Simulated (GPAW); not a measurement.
**Monolayer GeS, strain +3 %: surface electronic structure**

Wanted: the bands by layer, the work function or ionisation potential, and valence spectra of monolayer GeS, strain +3 %.

Calculated with GPAW 26.7.0; DFT, PBEsol, PAW datasets of GPAW, plane waves, scalar-relativistic.

**1. Starting point**

The cell holds 4 atoms: 2 Ge and 2 S. Cell: a = 3.755 Å, b = 4.428 Å, c = 17.681 Å, α = 90.0°, β = 90.0°, γ = 90.0°. It derives from GeS. How the cell was made: sheets cut from a layered crystal; 1 sheet; biaxial strain (%): 3. Regions: L1, 2 atoms (1 S and 1 Ge); L2, 2 atoms (1 Ge and 1 S). Vacuum lies along c.

As a file:

```cif
data_structure
_symmetry_space_group_name_H-M 'P 1'
_symmetry_Int_Tables_number 1
_cell_length_a 3.7554
_cell_length_b 4.4280
_cell_length_c 17.6810
_cell_angle_alpha 90.000
_cell_angle_beta 90.000
_cell_angle_gamma 90.000
_cell_volume 294.01
loop_
_atom_site_label
_atom_site_type_symbol
_atom_site_fract_x
_atom_site_fract_y
_atom_site_fract_z
_atom_site_occupancy
Ge1 Ge 0.75000 0.62770 0.57582 1
S2 S 0.25000 0.99770 0.55898 1
S3 S 0.75000 0.49770 0.44102 1
Ge4 Ge 0.25000 0.12770 0.42418 1
```

**2. Relaxing the atoms**

The cut or typed positions aren't at rest, and spectra shift with geometry, so the relaxation comes first.

run.py reads:

```python
import json
import numpy as np
from ase import Atoms
from ase.parallel import paropen
from gpaw import GPAW, PW, FermiDirac, Mixer, MixerDif, setup_paths
from ase.constraints import FixAtoms
from ase.optimize import BFGS

setup_paths.insert(0, '.')
atoms = Atoms(['Ge', 'S', 'S', 'Ge'],
              cell=[[3.75538, 0.0, 0.0], [0.0, 4.42797, 0.0], [0.0, 0.0, 17.68104]],
              scaled_positions=[[0.75, 0.6277, 0.575817], [0.25, 0.9977, 0.558982], [0.75, 0.4977, 0.441018], [0.25, 0.1277, 0.424183]],
              pbc=(True, True, True))
params = dict(mode=PW(420),
              xc='PBEsol',
              kpts={'size': (6, 6, 1), 'gamma': True},
              occupations=FermiDirac(0.02),
              nbands=-8,
              maxiter=200,
              txt='gs.txt',
              mixer=Mixer(0.05, 8, 80))
atoms.calc = calc = GPAW(**params)
opt = BFGS(atoms, trajectory='relax.traj', logfile='relax.log')
done = opt.run(fmax=0.03, steps=45)
atoms.get_potential_energy()
ef = calc.get_fermi_level()
nk, ns = len(calc.get_ibz_k_points()), calc.get_number_of_spins()
out = dict(free=atoms.get_potential_energy(force_consistent=True), ef=ef, nel=calc.get_number_of_electrons(), cell=atoms.cell[:], frac=atoms.get_scaled_positions(wrap=False),
           eig=[[calc.get_eigenvalues(k, s) for k in range(nk)] for s in range(ns)], forces=atoms.get_forces(apply_constraint=False), done=bool(done))
out['v'] = calc.get_electrostatic_potential().mean(axis=(0, 1))
with paropen('out.json', 'w') as f:
    json.dump(out, f, default=lambda a: a.tolist())
```

The run is started by

```console
> gpaw-setup -f PBEsol Ge > setup.log
> gpaw-setup -f PBEsol S > setup.log
> OMP_NUM_THREADS=1 mpirun -n 2 gpaw python run.py > run.log
```

Numbers of over 12 decimals in the logs are rounded to 6 here.

Log:

```text
__  _  _
 | _ |_)|_||  |
 |__||  | ||/\| - 26.7.0

units:  Angstrom and eV
cores:  2
OpenMP: True

Versions:

Paths:
        _gpaw.cpython-312-x86_64-linux-gnu.so

Git-hashes:

OMP_NUM_THREADS: 1

Environment variables:
  GPAW_CPUPY:          False
  GPAW_DEBUG:          False
  GPAW_MPI_BACKEND:    cgpaw
  GPAW_MPI_OPTIONS:    None
  GPAW_NO_C_EXTENSION: False
  GPAW_NO_GPU_MPI:     False
  GPAW_TRACE:          False
  GPAW_USE_GPUS:       False

Input parameters:
  mode=PW(ecut=420.0),
  kpts=MonkhorstPack(size=(6, 6, 1), gamma=True),
  maxiter=200,
  mixer=Pulay(name='pulay', nmaxold=8, beta=0.05, weight=80, sigma=0.015, g_ss=None),
  nbands=-8,
  occupations=Occupations(name='fermi-dirac', width=0.02, fixmagmom=False),
  xc=XC(name='PBEsol')

Diagonalizing LCAO Hamiltonian
Converting LCAO to pw mode
    .--------.
   /|        |
  / |        |
 *  |        |
 |  |        |
 |  |        |
 |  |        |
 |  |        |
 |  |        |
 |  |        |
 |  | S   Ge |
 |  |        |
 |  |        |
 |  |        |
 |  |    S   |
 |  Ge       |
 |  |        |
 |  |        |
 |  |        |
 |  |        |
 |  |        |
 |  |        |
 |  .--------.
 | /        /
 |/        /
 *--------*

Atoms  # Å, Bohr magnetons
|   | symbol |        x |        y |         z |    initial magnetic moments |
|---|--------|----------|----------|-----------|-----------------------------|
| 0 |     Ge | 2.816535 | 2.779437 | 10.181043 | ( 0.0000,  0.0000,  0.0000) |
| 1 |      S | 0.938845 | 4.417786 |  9.883383 | ( 0.0000,  0.0000,  0.0000) |
| 2 |      S | 2.816535 | 2.203801 |  7.797657 | ( 0.0000,  0.0000,  0.0000) |
| 3 |     Ge | 0.938845 | 0.565452 |  7.499997 | ( 0.0000,  0.0000,  0.0000) |

Unit cell  # Å
| periodic |        x |        y |         z |   lengths |    angles |
|----------|----------|----------|-----------|-----------|-----------|
|      yes | 3.755380 | 0.000000 |  0.000000 |  3.755380 | 90.000000 |
|      yes | 0.000000 | 4.427970 |  0.000000 |  4.427970 | 90.000000 |
|      yes | 0.000000 | 0.000000 | 17.681040 | 17.681040 | 90.000000 |

Number of symmetries: 1
Symmetry operations  # r_c * U_cc + t_c -> r_c
|   | kind |            matrix            |
|---|------|------------------------------|
| 0 |  E   |  1, 0, 0,  0, 1, 0,  0, 0, 1 |

BZ-sampling:
  Number of BZ points: 36
  Number of IBZ points: 20

  Monkhorst-Pack size: [6, 6, 1]
  Monkhorst-Pack shift: [0.083333, 0.083333, 0.0]

K-points  # in reciprocal-cell coordinates
|     |                                coordinates |     weight |
|-----|--------------------------------------------|------------|
|   0 | (  0.00000000,   0.00000000,   0.00000000) | 0.02777778 |
|   1 | (  0.00000000,   0.16666667,   0.00000000) | 0.05555556 |
|   2 | (  0.00000000,   0.33333333,   0.00000000) | 0.05555556 |
|   3 | (  0.00000000,   0.50000000,   0.00000000) | 0.02777778 |
|   4 | (  0.16666667,  -0.33333333,   0.00000000) | 0.05555556 |
|   5 | (  0.16666667,  -0.16666667,   0.00000000) | 0.05555556 |
|   6 | (  0.16666667,   0.00000000,   0.00000000) | 0.05555556 |
|   7 | (  0.16666667,   0.16666667,   0.00000000) | 0.05555556 |
|   8 | (  0.16666667,   0.33333333,   0.00000000) | 0.05555556 |
|   9 | (  0.16666667,   0.50000000,   0.00000000) | 0.05555556 |
| ... |                                            |            |
|  19 | (  0.50000000,   0.50000000,   0.00000000) | 0.02777778 |

Plane wave coefficients: 5772
Cutoff: 420.0 eV

Spin-components: 1 (collinear spins)
Bands:           18
Projectors:      20
Spin-degeneracy: 2
Datatype:        complex128

  Storage: CPU
  Wave functions: 33_229_440 bytes (16_614_720 per core)
  Projectors: 42_459_840 bytes (21_229_920 per core)

Parallelization:
  kpt:    2
  domain: 1
  band:   1

Density:
  Valence electrons: 20.0
  Components: 1
  Grid points: [18 21 84]
  Charge: 0.0  # |e|

Potential:
  Grid points: [18 21 84]

species:
  Ge:
    name:    Germanium
    Z:       32.0
    valence: 4
    core:    28
    charge:  0.0  # [|e|]
    compensation charges:
      type: gauss
      rc: 0.32  # [Å]
      lmax: 2
    cutoffs:
      filter: 1.77  # [Å]
      core: 3.42  # [Å]
    projectors
    | kind |    occ | energy [eV] | rcut [Å] |
    |------|--------|-------------|----------|
    |   4s |  2.000 |     -11.738 |    1.005 |
    |   4p |  2.000 |      -3.898 |    1.005 |
    |    s |        |      15.473 |    1.005 |
    |    p |        |      23.314 |    1.005 |
    |    d |        |       0.000 |    1.005 |

    Using partial waves for Ge as LCAO basis

  S:
    name:    Sulfur
    Z:       16.0
    valence: 6
    core:    10
    charge:  0.0  # [|e|]
    compensation charges:
      type: gauss
      rc: 0.24  # [Å]
      lmax: 2
    cutoffs:
      filter: 1.77  # [Å]
      core: 1.66  # [Å]
    projectors
    | kind |    occ | energy [eV] | rcut [Å] |
    |------|--------|-------------|----------|
    |   3s |  2.000 |     -17.192 |    0.974 |
    |   3p |  4.000 |      -6.978 |    0.979 |
    |    s |        |      10.020 |    0.974 |
    |    p |        |      20.234 |    0.979 |
    |    d |        |       0.000 |    0.900 |

    Using partial waves for S as LCAO basis

Reference energy: -135791.918536  # eV

eigensolver:
  PPCG
  Converge bands: occupied
  niter=2

density mixing:
  Pulay-Mixer
  Linear mixing parameters: 0.05
  Old densities: 8
  Fourier metric: weight=80, sigma=0.015

occupation numbers:
  Fermi-Dirac:
    width: 0.0200  # eV

poisson solver:
  ecut: 3360.0  # eV

xc functional:
  name: PBEsol with 2 nearest neighbor stencil

Initialization done in: 2.606 s

convergence criteria:
- Maximum [total energy] change in last 3 cyles: 0.0005 eV / valence electron
- Maximum integral of absolute [dens]ity change: 0.0001 electrons / valence electron
- Maximum integral of absolute [eigenst]ate change: 4e-08 eV^2 / valence electron
maximum number of iterations: 200

SCF iterations
|iter     |     time |      energy | eigst |  dens |
|---------|----------|-------------|-------|-------|
|iter:   1|          |  -19.745305 | -0.30 |       |
|iter:   2|          |  -19.652161 | -1.78 | -0.97 |
|iter:   3|          |  -19.332041 | -2.00 | -1.02 |
|iter:   4|          |  -19.325156 | -3.26 | -1.30 |
|iter:   5|          |  -19.302533 | -2.88 | -1.35 |
|iter:   6|          |  -19.308917 | -3.23 | -1.98 |
|iter:   7|          |  -19.299573c| -3.32 | -1.93 |
|iter:   8|          |  -19.299612c| -4.88 | -2.54 |
|iter:   9|          |  -19.299543c| -4.83 | -2.52 |
|iter:  10|          |  -19.299328c| -4.81 | -2.70 |
|iter:  11|          |  -19.299330c| -6.25 | -3.20 |
[...]
Energy contributions:
  Kinetic:          19.914426
  Coulomb:         -21.871943
  Zero:              0.083519
  External:          0.000000
  Xc:              -17.477248
  Entropy:          -0.000000
  Spinorbit:         0.000000
  ----------------------------
  Free energy:     -19.351246
  Extrapolated:    -19.351246

dipole moment: (0.000126, 9.163059, 0.000620)  # |e|*Ang

Fermi level: -1.437
Eigenvalues  # (at kpt = [0.000, 0.000, 0.000])
| band index |      eig [eV] | occ [0-2] |
|------------|---------------|-----------|
[...]
|        ... |               |           |
[...]
Gap: 1.838 eV
Transition (v -> c):
  (s=0, k=0, n=9, [0.00, 0.00, 0.00]) -> (s=0, k=12, n=10, [0.33, 0.00, 0.00])
Direct/indirect transitions are different
Direct gap: 1.989 eV
Transition at: (s=0, k=2, n=9, [0.00, 0.33, 0.00])

Forces  # eV/Ang
|        x |        y |        z |
|----------|----------|----------|
[...]
Force computation time: 0.175  # s
    .--------.
   /|        |
  / |        |
 *  |        |
[...]
|  | S      |
 |  |     Ge |
[...]
|  |    S   |
 |  Ge       |
[...]
|  .--------.
 | /        /
 |/        /
 *--------*

Atoms  # Å, Bohr magnetons
|   | symbol |        x |        y |         z |    initial magnetic moments |
|---|--------|----------|----------|-----------|-----------------------------|
| 0 |     Ge | 2.816535 | 2.788486 | 10.096390 | ( 0.0000,  0.0000,  0.0000) |
| 1 |      S | 0.938845 | 4.409666 |  9.901930 | ( 0.0000,  0.0000,  0.0000) |
| 2 |      S | 2.816535 | 2.195659 |  7.779066 | ( 0.0000,  0.0000,  0.0000) |
| 3 |     Ge | 0.938845 | 0.574507 |  7.584605 | ( 0.0000,  0.0000,  0.0000) |

Unit cell  # Å
| periodic |        x |        y |         z |   lengths |    angles |
|----------|----------|----------|-----------|-----------|-----------|
|      yes | 3.755380 | 0.000000 |  0.000000 |  3.755380 | 90.000000 |
|      yes | 0.000000 | 4.427970 |  0.000000 |  4.427970 | 90.000000 |
|      yes | 0.000000 | 0.000000 | 17.681040 | 17.681040 | 90.000000 |

Initialization done in: 0.397 s

convergence criteria:
- Maximum [total energy] change in last 3 cyles: 0.0005 eV / valence electron
- Maximum integral of absolute [dens]ity change: 0.0001 electrons / valence electron
- Maximum integral of absolute [eigenst]ate change: 4e-08 eV^2 / valence electron
maximum number of iterations: 200

SCF iterations
|iter     |     time |      energy | eigst |  dens |
|---------|----------|-------------|-------|-------|
|iter:   1|          |  -19.352105c| -4.27 |       |
[...]
|iter:   3|          |  -19.352002c| -5.31 | -3.15 |
|iter:   4|          |  -19.351996c| -6.18 | -3.58 |
|iter:   5|          |  -19.351990c| -6.54 | -3.57 |
|iter:   6|          |  -19.351989c| -7.29 | -4.00c|
|iter:   7|          |  -19.351989c| -8.18c| -4.17c|

Converged in 7 steps
SCF loop duration: 10.731 s (1.533 s/step)
Energy contributions relative to reference atoms: (reference = -135791.918536)

Energy contributions:
  Kinetic:          20.164308
  Coulomb:         -22.072658
  Zero:              0.083485
  External:          0.000000
  Xc:              -17.527124
  Entropy:           0.000000
  Spinorbit:         0.000000
  ----------------------------
  Free energy:     -19.351989
  Extrapolated:    -19.351989

dipole moment: (-0.000118, 9.168160, -0.000529)  # |e|*Ang

Fermi level: -1.437
Eigenvalues  # (at kpt = [0.000, 0.000, 0.000])
| band index |      eig [eV] | occ [0-2] |
|------------|---------------|-----------|
[...]
|        ... |               |           |
[...]
Gap: 1.841 eV
Transition (v -> c):
  (s=0, k=0, n=9, [0.00, 0.00, 0.00]) -> (s=0, k=12, n=10, [0.33, 0.00, 0.00])
Direct/indirect transitions are different
Direct gap: 1.985 eV
Transition at: (s=0, k=2, n=9, [0.00, 0.33, 0.00])

Forces  # eV/Ang
|        x |        y |        z |
|----------|----------|----------|
| -0.00000 | -0.00581 | -0.06623 |  # Ge   0
|  0.00000 |  0.00441 | -0.02920 |  # S    1
| -0.00000 |  0.00455 |  0.02870 |  # S    2
|  0.00000 | -0.00591 |  0.06554 |  # Ge   3

Force computation time: 0.195  # s
    .--------.
   /|        |
  / |        |
 *  |        |
[...]
|  | S      |
 |  |     Ge |
 |  |        |
 |  |        |
 |  |    S   |
 |  Ge       |
 |  |        |
 |  |        |
 |  |        |
 |  |        |
 |  |        |
 |  |        |
 |  .--------.
 | /        /
 |/        /
 *--------*

Atoms  # Å, Bohr magnetons
|   | symbol |        x |        y |         z |    initial magnetic moments |
|---|--------|----------|----------|-----------|-----------------------------|
| 0 |     Ge | 2.816535 | 2.788543 | 10.086942 | ( 0.0000,  0.0000,  0.0000) |
| 1 |      S | 0.938845 | 4.410078 |  9.902615 | ( 0.0000,  0.0000,  0.0000) |
| 2 |      S | 2.816535 | 2.196064 |  7.778255 | ( 0.0000,  0.0000,  0.0000) |
| 3 |     Ge | 0.938845 | 0.574569 |  7.593936 | ( 0.0000,  0.0000,  0.0000) |

Unit cell  # Å
| periodic |        x |        y |         z |   lengths |    angles |
|----------|----------|----------|-----------|-----------|-----------|
|      yes | 3.755380 | 0.000000 |  0.000000 |  3.755380 | 90.000000 |
|      yes | 0.000000 | 4.427970 |  0.000000 |  4.427970 | 90.000000 |
|      yes | 0.000000 | 0.000000 | 17.681040 | 17.681040 | 90.000000 |

Initialization done in: 0.398 s

convergence criteria:
- Maximum [total energy] change in last 3 cyles: 0.0005 eV / valence electron
- Maximum integral of absolute [dens]ity change: 0.0001 electrons / valence electron
- Maximum integral of absolute [eigenst]ate change: 4e-08 eV^2 / valence electron
maximum number of iterations: 200

SCF iterations
|iter     |     time |      energy | eigst |  dens |
|---------|----------|-------------|-------|-------|
|iter:   1|          |  -19.353424c| -3.81 |       |
|iter:   2|          |  -19.353232c| -5.34 | -2.66 |
|iter:   3|          |  -19.352668c| -4.43 | -2.74 |
|iter:   4|          |  -19.352631c| -6.04 | -3.24 |
|iter:   5|          |  -19.352599c| -6.37 | -3.41 |
|iter:   6|          |  -19.352593c| -6.95 | -3.64 |
|iter:   7|          |  -19.352593c| -7.88c| -3.78 |
|iter:   8|          |  -19.352592c| -7.51c| -3.89 |
|iter:   9|          |  -19.352592c| -7.67c| -4.13c|

Converged in 9 steps
SCF loop duration: 13.474 s (1.497 s/step)
Energy contributions relative to reference atoms: (reference = -135791.918536)

Energy contributions:
  Kinetic:          20.802167
  Coulomb:         -22.595752
  Zero:              0.082769
  External:          0.000000
  Xc:              -17.641776
  Entropy:          -0.000000
  Spinorbit:         0.000000
  ----------------------------
  Free energy:     -19.352592
  Extrapolated:    -19.352592

dipole moment: (0.000040, 9.177295, 0.000183)  # |e|*Ang

Fermi level: -1.437
Eigenvalues  # (at kpt = [0.000, 0.000, 0.000])
| band index |      eig [eV] | occ [0-2] |
|------------|---------------|-----------|
[...]
|        ... |               |           |
[...]
|         10 |        -0.155 |     0.000 |
|         11 |         0.377 |     0.000 |
|         12 |         1.049 |     0.000 |
|         13 |         1.986 |     0.000 |
|         14 |         2.394 |     0.000 |
|         15 |         3.119 |     0.000 |
|         16 |         3.272 |     0.000 |
|         17 |         3.895 |     0.000 |

Gap: 1.843 eV
Transition (v -> c):
  (s=0, k=0, n=9, [0.00, 0.00, 0.00]) -> (s=0, k=12, n=10, [0.33, 0.00, 0.00])
Direct/indirect transitions are different
Direct gap: 1.979 eV
Transition at: (s=0, k=2, n=9, [0.00, 0.33, 0.00])

Forces  # eV/Ang
|        x |        y |        z |
|----------|----------|----------|
| -0.00000 | -0.01345 | -0.00120 |  # Ge   0
|  0.00000 |  0.01210 |  0.01209 |  # S    1
| -0.00000 |  0.01236 | -0.01202 |  # S    2
|  0.00000 | -0.01365 |  0.00089 |  # Ge   3

Force computation time: 0.198  # s
```

It took 2.5 min on 2 MPI ranks of Intel Xeon at 2.80GHz (Skylake/Cascade Lake), shared host.

The steps of the relaxation:

```csv
step,energy less that of the first step (eV),largest force (eV/Å)
1,0.0000,0.6007
2,-0.0120,0.5300
3,-0.0459,0.1477
4,-0.0470,0.0805
5,-0.0474,0.0751
6,-0.0482,0.1744
7,-0.0519,0.0992
8,-0.0527,0.0665
9,-0.0533,0.0172
```

The atoms that moved most (Å):

```csv
atom,dx,dy,dz,length
Ge1,0.000,0.009,-0.094,0.095
Ge4,0.000,0.009,0.094,0.094
S3,0.000,-0.008,-0.019,0.021
S2,0.000,-0.008,0.019,0.021
```

Final coordinates:

```xyz
4
Lattice="3.7554 0.0000 0.0000 0.0000 4.4280 0.0000 0.0000 0.0000 17.6810" Properties=species:S:1:pos:R:3
Ge    2.8165    2.7885   10.0869
S     0.9388    4.4101    9.9026
S     2.8165    2.1961    7.7783
Ge    0.9388    0.5746    7.5939
```

Numbers from this step:

```yaml
free_energy: -19.35 eV
fermi_energy: -1.437 eV
gap_on_the_k_mesh: 1.843 eV
ionisation_potential_upper_face: 5.192 eV
upper_vacuum_level_less_the_lowest_empty_level_kohn_sham_affinity: 3.348 eV
ionisation_potential_lower_face: 5.192 eV
```

The relaxation ends 13 meV an atom lower, with a reported largest force of 0.017 eV/Å.

[end of part 1 of 2]

[Logs are printed without paths, hosts, clocks, repeated set-up lines and the standing remarks that a program may print on its own settings, such as how far it seeks lower states.]

[Hosts, paths, dates, database ids (printed as entryN), source tags and the programs' standing remarks are cut or masked in the printed files.]

[Maps of the electrostatic potential energy from the unnamed code leave out the sawtooth potential of an applied field or a dipole correction, so their vacuum need not be flat; work functions include it.]
